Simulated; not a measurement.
# H_O in TiO2 (Pbcn), charge +1, part 2 of 2

One charge state (+1) of a hydrogen on a lattice site in TiO2 (Pbcn), run in a cell of 96 host atoms with 1 O taken out and 1 H put in.

Plane-wave PAW DFT, r2SCAN and PBEsol; relaxation and single points of a defect supercell at fixed charge in a uniform background.

So far: Starting point; Geometry, r2SCAN.

### Step 3. Single point

Level of this step: plane-wave PAW DFT, r2SCAN; single point of a charged defect supercell on the structure relaxed with r2SCAN; PAW set soft_1.

Defect states can disperse in a cell of this size, so the energy is taken again at a 2×2×2 shifted mesh, on the relaxed structure. This run also reports how far each state near the gap is spread.

The sampling is now a 2×2×2 shifted mesh.

qp1.point/input.yaml reads:

```yaml
crystal:
  checkpoint: "../qp1.relax.run"
  host: checkpoint
total_charge: 1
basis:
  ecutwfc: 500
  xc_grid: 2
hamiltonian:
  xc: r2scan
  pseudopotentials: { kind: paw, paw: { folder: soft_1 } }
kpoints:
  mp_grid: { grid: [2, 2, 2], shift: [0.5, 0.5, 0.5] }
scf:
  occupations: { method: fermi_dirac, width: 0.01 }
  max_iter: 80
output:
  forces: true
  eigenvalues: true
  charged_corrections:
    epsilon: [8.12, 6.56, 7.66]
    static_epsilon: [96.87, 32.6, 88.33]
    defect_position: [0.385565, 0.559081, 0.540417]
  eigenstates: { localisation: true }
  populations: true
  band_densities: [{ bands: [v1, v1] }, { bands: [c1, c1] }]
  write_density: true
  write_potential: true
  volumetric_format: npy
checkpoint:
  read: "../qp1.relax.run"
  write: "../qp1.point.run"
  compress: false
  write_wavefunctions: false
  write_every: 100000
```

On the command line:

```bash
$ dft run input.yaml --threads 4 --pin off --max-ram 15073MiB --backend cpu --events-out ev --progress --plain --runs-dir out
```

Numbers of over 12 decimals in the logs are rounded to 6 here.

The log of the run:

```text
[...]
crystal.checkpoint: the structure is that of <dir>, a `relax` run, at its step 9: its result, under r2scan at a charge of 1 e; 96 atoms read, 0 with a starting moment; crystal.structure_sha256 for this input is
[...]
Crystal: 96 atoms, lattice volume = 981.528 Å³
Basis set: ecut = 500 eV, 24899 PW (Γ), exchange–correlation on 144×162×144 points (8 copies of the dense FFT grid, shifted against one another)
Bands: 477, of which v1, the nominal top of the filled ones, is band 381 counted from 1 (380 counted from 0)
Symmetry: 1 space group operations
[...]
k-points: 4 of 8 (time reversal used)
[...]
Stability of the state it starts from, as read at its close in the unpolarized treatment: not read negative (Ritz values of 1 − χ₀K, real part plus size of imaginary part, from 1.1 to 1.4, by its mixing steps under no symmetry)
[...]
SCF iter   6: F=-116138.588195 eV  HF=-116138.588195 eV  |F-HF|=8.31e-9  |Δ(HF+E_count)|=   4.60e-8  Δρ=1.53e-6  dr2=2.40e-8  dr2_τ=2.04e-9  ethr=1.31e-11  ⟨swp⟩=5.0  Hψ=10176  notcnv=0
SCF 1 converged in 6 iterations: F = -116138.588195 eV  dr2 = 2.40e-8
[...]
SCF converged after 6 iterations
Free energy (F): -116138.588195 eV
[...]
Internal energy: -116138.588195 eV  (E = F + TS)
E sigma→0 (E₀):  -116138.588195 eV
Fermi energy:    10.024690 eV
[...]
--- Forces (eV/Å), atoms counted from 1 ---
  atom   1  Ti    -0.00392446    -0.01722343    -0.01354410
  atom   2  Ti    -0.00307578    -0.01393003    -0.00603367
  [... 4 atoms left out ...]
  atom   7  O      0.00036034     0.00914175     0.01494040
  [... 9 atoms left out ...]
  atom  17  O     -0.00480387     0.00731799     0.00341709
  [... 1 atom left out ...]
  atom  19  O      0.00077009     0.01016923     0.00265472
  [... 19 atoms left out ...]
  atom  39  Ti     0.00074926    -0.01254464    -0.00011178
  [... 1 atom left out ...]
  atom  41  O     -0.00774833     0.00860285    -0.00203609
  [... 5 atoms left out ...]
  atom  47  H      0.00126667     0.00858706    -0.00349509
  [... 6 atoms left out ...]
  atom  54  O     -0.00055799     0.00999896     0.00231440
  [... 7 atoms left out ...]
  atom  62  Ti     0.00580839    -0.02297886    -0.00153212
  [... 13 atoms left out ...]
  atom  76  Ti    -0.00723113     0.00283609     0.00698080
  [... 17 atoms left out ...]
  atom  94  O     -0.00465131    -0.00673871    -0.00594494
  [... 2 atoms left out ...]
  max |Σ_I F_I| component: 2.42e-3 eV/Å
[...]
F Makov-Payne    = n/a  (the rows are of the electrons' constant alone; dft place-levels tells what screens the charge)
[...]
--- Band table (eV) ---
[...]
[... further k-points left out ...]
--- Löwdin populations: 96 sites ---
  site symbol       q [e]
     0     Ti     10.5018
     1     Ti     10.4958
  [... 4 atoms left out ...]
     6      O      6.7087
  [... 9 atoms left out ...]
    16      O      6.7080
  [... 1 atom left out ...]
    18      O      6.7039
  [... 19 atoms left out ...]
    38     Ti     10.5320
  [... 1 atom left out ...]
    40      O      6.7082
  [... 5 atoms left out ...]
    46      H      1.3890
  [... 6 atoms left out ...]
    53      O      6.7133
  [... 7 atoms left out ...]
    61     Ti     10.5372
  [... 13 atoms left out ...]
    75     Ti     10.5429
  [... 17 atoms left out ...]
    93      O      6.7091
  [... 2 atoms left out ...]
  spilling = 0.003190 (of n_electrons = 762.000000)
--- Band densities, each state counted as filled ---
  window                                       electrons  max residual (eV)  cut levels
  bands: [v1, v1]                               2.000000             1.1e-9           0
  bands: [c1, c1]                               2.000000             1.9e-5           0
```

It took 4.3 min on 4 threads of Arm Neoverse V2, shared host; peak memory 9.3 GiB.

Reading the cycles: dr2 is the Hartree energy of the density residual (eV), the measure of convergence; HF is the Harris–Foulkes estimate of the energy, which meets the free energy F at convergence.

Under r2SCAN at a 2×2×2 shifted mesh the largest force component on this structure is 0.03 eV/Å.

States next to the filling edge at the first k-point, on the run's own zero (eigenstates.tsv). The participation number counts the atoms that a state is spread over, of 96; bands count from 0.

```tsv
spin	band	energy (eV)	occupation	participation	largest share on	share
both	375	8.249	2.00	41.6	O42	0.05
both	376	8.272	2.00	48.9	O12	0.05
both	377	8.284	2.00	45.7	O30	0.06
both	378	8.299	2.00	48.0	O59	0.05
both	379	8.374	2.00	60.4	O55	0.03
both	380	8.415	2.00	16.0	H47	0.21
both	381	11.602	0.00	30.3	Ti39	0.11
both	382	11.635	0.00	26.2	Ti39	0.09
both	383	11.654	0.00	35.6	Ti75	0.06
both	384	11.667	0.00	36.9	Ti52	0.05
both	385	11.688	0.00	41.3	Ti13	0.05
```

Under r2SCAN at the first k-point of a 2×2×2 shifted mesh, the highest filled state is spread over 16 of 96 atoms, and the lowest empty one, 3.19 eV above it, is spread over 30 of 96 atoms.

Valence electrons by atom (Löwdin), nearest atoms first, with the excess over far atoms of the same element, which can also hold differences between inequivalent host sites (the log counts sites from 0):

```tsv
atom	distance from the centre (Å)	electrons	excess
H47	0.02	1.389	-
Ti76	2.06	10.543	0.048
Ti39	2.08	10.532	0.037
Ti62	2.16	10.537	0.042
O54	2.54	6.713	0.012
O94	2.61	6.709	0.008
O17	2.74	6.708	0.006
O41	2.74	6.708	0.007
```

Smooth density of the highest filled band in the ac plane at fractional y = 0.559, through the centre, with atoms of Ti and O and H within 0.45 Å of it.

Ten steps, logarithmic in the rise over the least value, from '0' (0.00 Å⁻³) to '9' (0.31 Å⁻³), each cell a mean:
```
0000000011000000000011000
0000000000001100000000000
0000000000001100000000000
0000000000001111100000000
0000000000000012320000000
0002200000001115642000000
0234310000001477752000000
0242100111101477431000000
0010001344431244100000000
0000002467763001000000231
0000003579974200000024552
0000002579975200000035431
0000001356764100000012100
0000000134442000000000000
0000000001112210000000000
0000000000001210000000000
0001000000000111000000000
0013210000000244200000000
1245410000000367531000000
1343100000000135641000000
0121000000000002321000000
0000000000210000000000221
0000000123430000000024442
0000000133210000000024321
```
Columns run along a (9.1 Å), rows up along c (9.8 Å). Atoms in or near the plane, at fractional coordinates: Ti at (0.00, 0.37), O at (0.11, 0.21), O at (0.39, 0.04), Ti at (0.00, 0.88), O at (0.11, 0.71), H at (0.39, 0.54), Ti at (0.51, 0.37), O at (0.62, 0.21), O at (0.89, 0.04), Ti at (0.50, 0.87), O at (0.61, 0.71), O at (0.88, 0.54).

Smooth density of the lowest empty band in the ac plane at fractional y = 0.559, through the centre, with atoms of Ti and O and H within 0.45 Å of it.

Values in units of 1e-2 Å⁻³, 13 rows by 16 columns, each cell a mean:
```
0.6 0.1 0.0 0.0 0.0 0.0 0.1 1.1 1.0 0.1 0.0 0.0 0.0 0.0 0.1 0.5
1.9 0.2 0.0 0.0 0.0 0.0 0.3 2.5 4.4 0.5 0.0 0.0 0.0 0.0 0.3 1.7
1.1 0.1 0.0 0.0 0.0 0.0 0.1 0.4 1.3 0.3 0.0 0.0 0.0 0.0 0.1 0.5
0.1 0.2 0.2 0.1 0.1 0.1 0.0 0.0 0.1 0.2 0.2 0.0 0.0 0.0 0.0 0.1
0.0 0.1 0.1 0.2 0.3 0.1 0.1 0.0 0.0 0.0 0.1 0.0 0.0 0.0 0.0 0.0
0.0 0.0 0.0 0.0 0.1 0.1 0.1 0.0 0.0 0.0 0.0 0.0 0.1 0.1 0.2 0.1
0.3 0.1 0.0 0.0 0.0 0.1 0.1 0.4 0.4 0.1 0.0 0.0 0.0 0.0 0.1 0.1
2.4 0.6 0.1 0.0 0.0 0.1 0.6 5.0 4.4 0.4 0.0 0.0 0.0 0.1 0.6 2.7
4.0 1.0 0.1 0.0 0.0 0.0 0.2 1.5 6.7 1.9 0.1 0.0 0.0 0.0 0.3 1.8
0.2 0.1 0.1 0.0 0.0 0.0 0.0 0.1 0.2 0.1 0.1 0.0 0.0 0.0 0.0 0.2
0.1 0.3 0.2 0.1 0.2 0.1 0.0 0.0 0.0 0.1 0.2 0.0 0.1 0.1 0.0 0.0
0.0 0.0 0.1 0.1 0.1 0.1 0.1 0.0 0.0 0.0 0.1 0.1 0.2 0.1 0.1 0.0
0.0 0.0 0.0 0.1 0.0 0.1 0.3 0.1 0.0 0.0 0.0 0.1 0.1 0.1 0.2 0.1
```
Columns run along a (9.1 Å), rows up along c (9.8 Å). Atoms in or near the plane, at fractional coordinates: Ti at (0.00, 0.37), O at (0.11, 0.21), O at (0.39, 0.04), Ti at (0.00, 0.88), O at (0.11, 0.71), H at (0.39, 0.54), Ti at (0.51, 0.37), O at (0.62, 0.21), O at (0.89, 0.04), Ti at (0.50, 0.87), O at (0.61, 0.71), O at (0.88, 0.54).

Valence density in the ac plane at fractional y = 0.559, through the centre, with atoms of Ti and O and H within 0.45 Å of it. It is the smooth field of the valence electrons, not physical close to the nuclei.

Ten even steps from '0' (0.0 e/Å³) to '9' (7.8 e/Å³), each cell a mean:
```
0000000001100000000001110
4100000000013200000000013
9500000000049720000000027
7300000000037510000000015
1100000000001100000000001
0133100000000023200000000
0278300000000158510000000
0156200000000146410000000
0011000000000011100000000
0000000000000000000002310
0000000001100000000016841
0000000001100000000014631
0000000000000000000001110
4100000000012200000000013
9400000000038830000000028
7300000000038720000000016
1100000000002210000000001
0133100000000023200000000
0278300000000148610000000
0156200000000036410000000
0011000000000001100000000
0000000013210000000002310
0000000038720000000016951
0000000026620000000014741
```
Columns run along a (9.1 Å), rows up along c (9.8 Å). Atoms in or near the plane, at fractional coordinates: Ti at (0.00, 0.37), O at (0.11, 0.21), O at (0.39, 0.04), Ti at (0.00, 0.88), O at (0.11, 0.71), H at (0.39, 0.54), Ti at (0.51, 0.37), O at (0.62, 0.21), O at (0.89, 0.04), Ti at (0.50, 0.87), O at (0.61, 0.71), O at (0.88, 0.54).

### Step 4. Levels and charges at this geometry, PBEsol

PBEsol on the same structure is run to see how far the result rests on the functional, though not on the errors that semilocal functionals share; the sampling changes too, to one point at (¼, ¼, ¼), so differences hold both changes. This run also reports how far each state near the gap is spread.

The sampling is now one point at (¼, ¼, ¼).

qp1.pbesol/input.yaml reads:

```yaml
crystal:
  checkpoint: "../qp1.relax.run"
  host: checkpoint
total_charge: 1
basis:
  ecutwfc: 420
  xc_grid: 2
hamiltonian:
  xc: pbesol
  pseudopotentials: { kind: paw, paw: { folder: soft_1 }, xc_functional: pbe }
kpoints:
  mp_grid: { grid: [1, 1, 1], shift: [0.25, 0.25, 0.25] }
scf:
  occupations: { method: fermi_dirac, width: 0.01 }
  max_iter: 80
output:
  forces: true
  eigenvalues: true
  charged_corrections:
    epsilon: [8.12, 6.56, 7.66]
    static_epsilon: [96.87, 32.6, 88.33]
    defect_position: [0.385565, 0.559081, 0.540417]
  eigenstates: { localisation: true }
  populations: true
  band_densities: [{ bands: [v1, v1] }, { bands: [c1, c1] }]
  write_density: true
  write_potential: true
  volumetric_format: npy
checkpoint:
  write: "../qp1.pbesol.run"
  compress: false
  write_wavefunctions: false
  write_every: 100000
```

The log of the run:

```text
[...]
Crystal: 96 atoms, lattice volume = 981.528 Å³
Basis set: ecut = 420 eV, 19195 PW (Γ), exchange–correlation on 128×150×144 points (8 copies of the dense FFT grid, shifted against one another)
Bands: 477, of which v1, the nominal top of the filled ones, is band 381 counted from 1 (380 counted from 0)
Symmetry: 1 space group operations
[...]
k-points: 1
[...]
SCF iter   1: F=—  HF=-114661.198112 eV  |F-HF|=—  |Δ(HF+E_count)|=         —  Δρ=5.50e-2  dr2=2.85e1  ethr=3.10e-3  ⟨swp⟩=4.0  Hψ=1456  notcnv=0  defer=4
[...]
SCF iter  10: F=-114658.974969 eV  HF=-114658.974969 eV  |F-HF|=1.38e-9  |Δ(HF+E_count)|=   1.25e-8  Δρ=7.32e-7  dr2=6.56e-9  ethr=1.31e-11  ⟨swp⟩=13.0  Hψ=2962  notcnv=0
SCF 1 converged in 10 iterations: F = -114658.974969 eV  dr2 = 6.56e-9
[...]
SCF converged after 10 iterations
Free energy (F): -114658.974969 eV
[...]
max |Σ_I F_I| component: 6.13e-6 eV/Å
[...]
--- Band table (eV) ---
[...]
--- Löwdin populations: 96 sites ---
  site symbol       q [e]
     0     Ti     10.6182
     1     Ti     10.6115
[...]
6      O      6.6491
[...]
16      O      6.6487
  [... 1 atom left out ...]
    18      O      6.6450
[...]
38     Ti     10.6478
  [... 1 atom left out ...]
    40      O      6.6487
[...]
46      H      1.3484
[...]
53      O      6.6543
  [... 7 atoms left out ...]
    61     Ti     10.6526
  [... 13 atoms left out ...]
    75     Ti     10.6588
  [... 17 atoms left out ...]
    93      O      6.6501
  [... 2 atoms left out ...]
  spilling = 0.003252 (of n_electrons = 762.000000)
--- Band densities, each state counted as filled ---
  window                                       electrons  max residual (eV)  cut levels
  bands: [v1, v1]                               2.000000            7.0e-10           0
  bands: [c1, c1]                               2.000000             5.3e-5           0
[key lines of the parts left out:]
Fermi energy:    10.054634 eV
```

Wall time 58 s (4 threads); peak memory 2.5 GiB.

Under PBEsol at one point at (¼, ¼, ¼) the largest force component on this structure is 0.09 eV/Å.

Under PBEsol at one point at (¼, ¼, ¼), the highest filled state is spread over 13 of 96 atoms, and the lowest empty one, 2.77 eV above it, is spread over 32 of 96 atoms.

Smooth density of the highest filled band in the ac plane at fractional y = 0.559, through the centre, with atoms of Ti and O and H within 0.45 Å of it.

Ten steps, logarithmic in the rise over the least value, from '_' (0.00 Å⁻³) to '@' (0.39 Å⁻³), each cell a mean:
```
__________________________________________________
________________________....______________________
________________________....______________________
__________________________........________________
____________________________..::--::..____________
______::..______________......++**==::____________
__::----::..____________..==####%%++::..__________
__::--::..____..::::..__..==%%##==--::____________
____..______..--==++==--..::====..________________
____________::==**####**--____..____________::--..
__________..--++##@@@@##==::____________::======::
____________::++##@@@@##++::____________::==--::..
____________..--++**##**==..____________......____
______________..--======::________________________
________________....::..::::..____________________
________________________..::..____________________
__________________________........________________
____..::::________________..==++--..______________
__..--==--________________::**##++--..____________
__::--::..________________..--****--..____________
__....______________________..----::..____________
____________________::..________..__________....__
________________::::--::________________..::----..
________________::--....________________..::::..__
```
Columns run along a (9.1 Å), rows up along c (9.8 Å). Atoms in or near the plane, at fractional coordinates: Ti at (0.00, 0.37), O at (0.11, 0.21), O at (0.39, 0.04), Ti at (0.00, 0.88), O at (0.11, 0.71), H at (0.39, 0.54), Ti at (0.51, 0.37), O at (0.62, 0.21), O at (0.89, 0.04), Ti at (0.50, 0.87), O at (0.61, 0.71), O at (0.88, 0.54).

From the caveats of place-levels on the r2SCAN run of this state at a 2×2×2 shifted mesh, each cut to its opening words:

- charge +1: it parts from the run at its places by a charge that spreads by about 3.6 Å along one vector (1.6 Å or more is wide), by its potential at epsilon [8.12, 6.56, [...]

### Step 5. What came out

* charge: +1
* total moment: none, the run has no spin polarisation
* energy gained in the first finished relaxation of this state as set up: 2.59 eV, from the randomly displaced start
* largest displacement from the ideal sites (r2SCAN): 0.21 Å
* neighbours of H47 (r2SCAN): Ti 2.04, Ti 2.09, Ti 2.17, O 2.53, O 2.61, O 2.72, O 2.75, O 2.76, O 2.76, O 2.77, O 2.78 Å
* move of H47 off its site: 0.03 Å
* highest filled state at the first k-point (r2SCAN, 2×2×2 shifted mesh): spread over 16 of 96 atoms
* lowest empty state at the first k-point (r2SCAN, 2×2×2 shifted mesh): 3.19 eV above it, spread over 30 of 96 atoms
* highest filled state at the first k-point (PBEsol, one point at (¼, ¼, ¼)): spread over 13 of 96 atoms
* lowest empty state at the first k-point (PBEsol, one point at (¼, ¼, ¼)): 2.77 eV above it, spread over 32 of 96 atoms

What this shows: At charge +1 the cell relaxes by 2.59 eV from its start (a figure that depends in part on that start) in its first finished relaxation; after the last one (r2SCAN) atoms stand up to 0.21 Å from the ideal sites; at the first k-point (r2SCAN, 2×2×2 shifted mesh) the highest filled state is spread over 16 of 96 atoms and the lowest empty one lies 3.19 eV above it. place-levels (r2SCAN) holds charge +1 at 0 μB, and puts (+2/+1) at 0.01 eV and (+1/0) at 3.05 eV (no change of the lowest state) above the valence top, with a gap of 3.05 eV. The energy fell by 2.590 eV from the randomly displaced start; against the sites as typed, Ti39 ends farthest off, by 0.21 Å, once the mean shift is taken out. Against a neutral run at the same places, place-levels reads the difference in charge as wide (3.59 Å where it is widest against the cell, wide from 1.57 Å); the carrier so read can be that of either run. Keep in mind (r2SCAN results): r2SCAN makes the gap too small and tends to spread out bound carriers.

[Logs are printed without paths, hosts, clocks, repeated set-up lines and the standing remarks that a program may print on its own settings, such as how far it seeks lower states.]

[Hosts, paths, dates, database ids (printed as entryN), source tags and the programs' standing remarks are cut or masked in the printed files.]

[A defect's name tells the site on which it was built; relaxed atoms can leave that site.]

[For some hosts the program warned that the k-mesh of the response run may be too coarse for force constants and the static dielectric constant; such warnings are not shown here.]
